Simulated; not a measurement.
# What AlCu (Pm-3m) distorts into, part 3 of 3

Wanted: the energy along a soft mode of AlCu (Pm-3m) and the structure at the end.

DFT PBEsol, scalar-relativistic, plane waves, PAW.

So far. Step 4 (The mode frozen in, largest atomic shift 0.14 Å): The run ends at a pressure of 0.43 GPa, with forces up to 0.037 eV/Å. Step 5 (Energy along the mode, all amplitudes (two of the runs …): The lowest of the steps tried is at 0.14 Å, 2.84 meV/atom below the parent; the bottom of the well need not coincide with a step. The relaxed cell has a, b, c = 4.266, 2.729, 4.448 Å (conventional setting).

**7. Modes of the new phase, k-mesh 14×10×10**

A relaxed structure may still be a saddle point, so its zone-centre modes are computed. No field response is asked, since the mesh shows no gap.

input.yaml reads:

```yaml
crystal:
  lattice:
    - [-2.7285024118, 0.0, 0.0]
    - [0.0, -3.0162778987, -3.0162824697]
    - [0.0, -3.145449725, 3.145454296]
  atoms:
    - { symbol: Al, position: [0.0, 0.4999990128, 0.5527788562] }
    - { symbol: Al, position: [0.0, 1.0000009872, -0.0527788562] }
    - { symbol: Cu, position: [0.5, -5.463e-07, 0.4340494536] }
    - { symbol: Cu, position: [0.5, 0.5000005463, 0.0659505464] }
kpoints:
  mp_grid: { grid: [14, 10, 10] }
hamiltonian:
  xc: pbesol
scf:
  occupations: { method: methfessel_paxton, width: 0.15 }
output:
  eigenvalues: true
phonons:
  method: dfpt
```

On the command line:

```bash
$ dft run input.yaml --threads 4 --pin off --max-ram 7168MiB --backend cpu --events-out ev --progress --plain --runs-dir out
```

Numbers of over 12 decimals in the logs are rounded to 6 here.

What it wrote:

```text
Warning: the atoms were moved onto the symmetric positions of the space group found under crystal.symmetry.tolerance 1.0e-5 (fractional; no operation is sought that the atoms, as they stand in a round, miss by more than twice it, and no atom is moved by as much as it), and the run uses the moved positions. Before a round's move an operation carried an atom to 8.42e-6 Å from where it should land, the largest such dist [...]
zone centre: on kpoints.mp_grid the ground state, and the responses unless they are solved on pairs of k-points, stand on 416 of the mesh's 1400 k-points, reduced under 2 symmetry operations, with k and −k counted as one. Each operation leaves every solved displacement unchanged or reverses it
[...]
Crystal: 4 atoms, lattice volume = 51.774 Å³
Basis set: ecut = 420 eV, 1025 PW (Γ), exchange–correlation on 40×60×60 points (8 copies of the dense FFT grid, shifted against one another)
Bands: 27, of which v1, the nominal top of the filled ones, is band 22 counted from 1 (21 counted from 0)
Symmetry: 8 space group operations
k-points: 416 of 1400 (irreducible under 2 space group operations, time reversal used)
[...]
SCF iter   1: F=—  HF=-14227.425675 eV  |F-HF|=—  |Δ(HF+E_count)|=         —  Δρ=1.59e-2  dr2=6.93e-2  ethr=1.77e-3  ⟨swp⟩=5.3  Hψ=47583  notcnv=0
[...]
SCF iter   9: F=-14227.411575 eV  HF=-14227.411575 eV  |F-HF|=3.64e-12  |Δ(HF+E_count)|=  1.55e-10  S|Δr|=    0.00e0  Δρ=1.34e-7  dr2=6.95e-12  ethr=1.00e-12  ⟨swp⟩=6.0  Hψ=59673  notcnv=0
SCF 1 converged in 9 iterations: F = -14227.411575 eV  dr2 = 6.95e-12
[...]
DFPT response loops at Γ: preconditioner auto → Kerker (q_TF=auto, 2.655 Å⁻¹) (partly filled bands, converged f_vac=0.000); β = 1.00, the filter's whole step (`scf.mixing.beta` (0.50) is not read by the response loops under this deck's `scf.mixing.preconditioner`; to damp them name `kerker` or `kerker_dos`, under which they read `scf.mixing.beta`, and type it under 1.00, their step now; both keys bind the ground state too); Broyden in place of MSR1
SCF converged after 9 iterations
[...]
Free energy (F): -14227.411575 eV
[...]
Internal energy: -14227.411968 eV  (E = F + TS)
E sigma→0 (E₀):  -14227.411673 eV
Entropy (-TS):   0.000394 eV (0.098 meV/atom)
Fermi energy:    13.443058 eV
[...]
--- Band table (eV; the first three rows and the last of 416) ---
  k-point 0: bands = [... 18 lower, 9.7809, 9.8613, 10.1492, 11.4661, 12.9215, 16.7061, 17.0883, 18.7770, ... 1 higher]
  k-point 1: bands = [... 18 lower, 9.8584, 9.9493, 10.0069, 12.0323, 13.0004, 16.1213, 16.6483, 19.4725, ... 1 higher]
  k-point 2: bands = [... 18 lower, 9.7589, 9.8506, 10.4565, 12.6573, 13.6389, 15.1351, 15.9443, 20.7854, ... 1 higher]
  k-point 415: bands = [... 18 lower, 10.3913, 10.3913, 10.5764, 10.5764, 13.1457, 13.1457, 13.7799, 13.7799, ... 1 higher]
--- Phonons (Γ-DFPT): 4 representative perturbations + reference, on 416 of 1400 k-points (Σ response iterations 15) ---
  k mesh reduced under 2 symmetry operations, with k and −k counted as one. Each operation leaves every solved displacement unchanged or reverses it
  ASR residual: 6.817e-5 → 0.000e0 eV/Å²; symmetrization residual: 1.289e-5 eV/Å²
  ASR residual per site (eV/Å²): 6.82e-5 6.82e-5 1.67e-5 1.67e-5
  Γ frequencies (cm⁻¹): 0.00 0.00 0.00 112.04 125.59 134.18 198.34 222.26 241.74 252.67 314.22 326.62
  non-analytic LO–TO correction: not included (Born effective charges unavailable; polar crystals: no LO–TO splitting at Γ)
```

The job ended after 76 s (4 threads of Intel Xeon 6975P-C (Granite Rapids), shared host; peak memory 2 GiB; 4.5 min of CPU time).

This step gave:

```
sum-rule residual before enforcement                    : 6.82e-5 eV/Å²
point group                                             : mmm
highest optical mode at the zone centre (no LO-TO term) : 326.6 cm⁻¹
lowest optical zone-centre mode                         : 112.0 cm⁻¹
```

Patterns of degenerate modes are one choice out of their space. The modes at Γ (shares of kinetic energy by element, %):

```
mode  frequency (cm⁻¹)  symmetry  Al %  Cu %
   1               0.0  acoustic    30    70
   2               0.0  acoustic    30    70
   3               0.0  acoustic    30    70
   4             112.0       B2g    17    83
   5             125.6        Ag    13    87
   6             134.2       B3g     0   100
   7             198.3       B3g   100     0
   8             222.3       B2u    70    30
   9             241.7       B3u    70    30
  10             252.7       B1u    70    30
  11             314.2        Ag    87    13
  12             326.6       B2g    83    17
```

Displacements in mode 4 (112.0 cm⁻¹), the largest set to 1:
```
Al1  0.00  0.68  0.68
Al2  0.00 -0.68 -0.68
Cu3  0.00  1.00  1.00
Cu4  0.00 -1.00 -1.00
```

Displacements in mode 5 (125.6 cm⁻¹), the largest set to 1:
```
Al1  0.00  0.60 -0.60
Al2  0.00 -0.60  0.60
Cu3  0.00 -1.00  1.00
Cu4  0.00  1.00 -1.00
```

Before it was imposed, the acoustic sum rule was missed by 6.8e-5 eV/Å². Small misses are needed for a sound result but don't prove that mesh and cutoff are converged. The lowest optical mode is real, 112 cm⁻¹.

**8. The phases reached**

The phases reached along the modes that were followed are set side by side.

Energies are those of the first relaxation, on the mesh of the frozen mode; space group, volume and gap are those of the last relaxation. Phases, by row:

```
               mode frozen in  space group  energy from parent (meV/atom)  volume (Å³/atom)  gap on mesh (eV)  lowest zone-centre optical mode (cm⁻¹)  largest shift (Å)
                       parent        Pm-3m                              0              12.9                 0                                       –                  –
q = (0, -0.5, -0.5), 49i cm⁻¹         Pmma                         -37.23             12.94                 0                                   112.1              0.293
q = (0, -0.5, -0.5), 49i cm⁻¹         Cmmm                         -27.83             13.05                 0                                   -59.2              0.235
q = (0, -0.5, -0.5), 49i cm⁻¹         Pmma                         -37.23             12.94                 0                                     112              0.293
```

**9. Summary of results**

```
unstable mode of the parent                                                      : q = (0, -0.5, -0.5), 49i cm⁻¹
depth at the lowest point sampled                                                : 2.84 meV/atom
largest atomic shift at that point                                               : 0.14 Å
space group reached (within 0.01 Å)                                              : Pmma
energy gained over the parent (first relaxation, on the mesh of the frozen mode) : 37.2 meV/atom
volume per atom, phase reached                                                   : 12.9 Å³
lowest optical zone-centre mode, phase reached                                   : 112 cm⁻¹
highest optical mode at the zone centre (no LO-TO term), phase reached           : 327 cm⁻¹
```

In words: Along this mode the structure falls into Pmma, 37.2 meV/atom below the parent. At the parent's cell the well is 2.841 meV/atom deep on the steps tried, with its lowest point at a shift of 0.14 Å. Relaxing atoms and cell changes the gain by +34.39 meV/atom against the lowest step (energies at zero smearing). Most of the total comes from this relaxation. The new phase has no imaginary mode at the zone centre of its cell; other wavevectors were not checked. Of the 3 patterns followed to their end from this parent, this one reaches the lowest energy. Each path keeps the symmetry of its pattern, so a lower phase may lie along a pattern not tried. With no gap, or one that is small against the smearing, the frequencies hang on the k mesh and the smearing, most of all near Kohn anomalies. A phonon run warned that its eigensolver left some bands unconverged in a pass.

[Logs are printed without paths, hosts, clocks, repeated set-up lines and the standing remarks that a program may print on its own settings, such as how far it seeks lower states.]

[Hosts, paths, dates, database ids (printed as entryN), source tags and the programs' standing remarks are cut or masked in the printed files.]
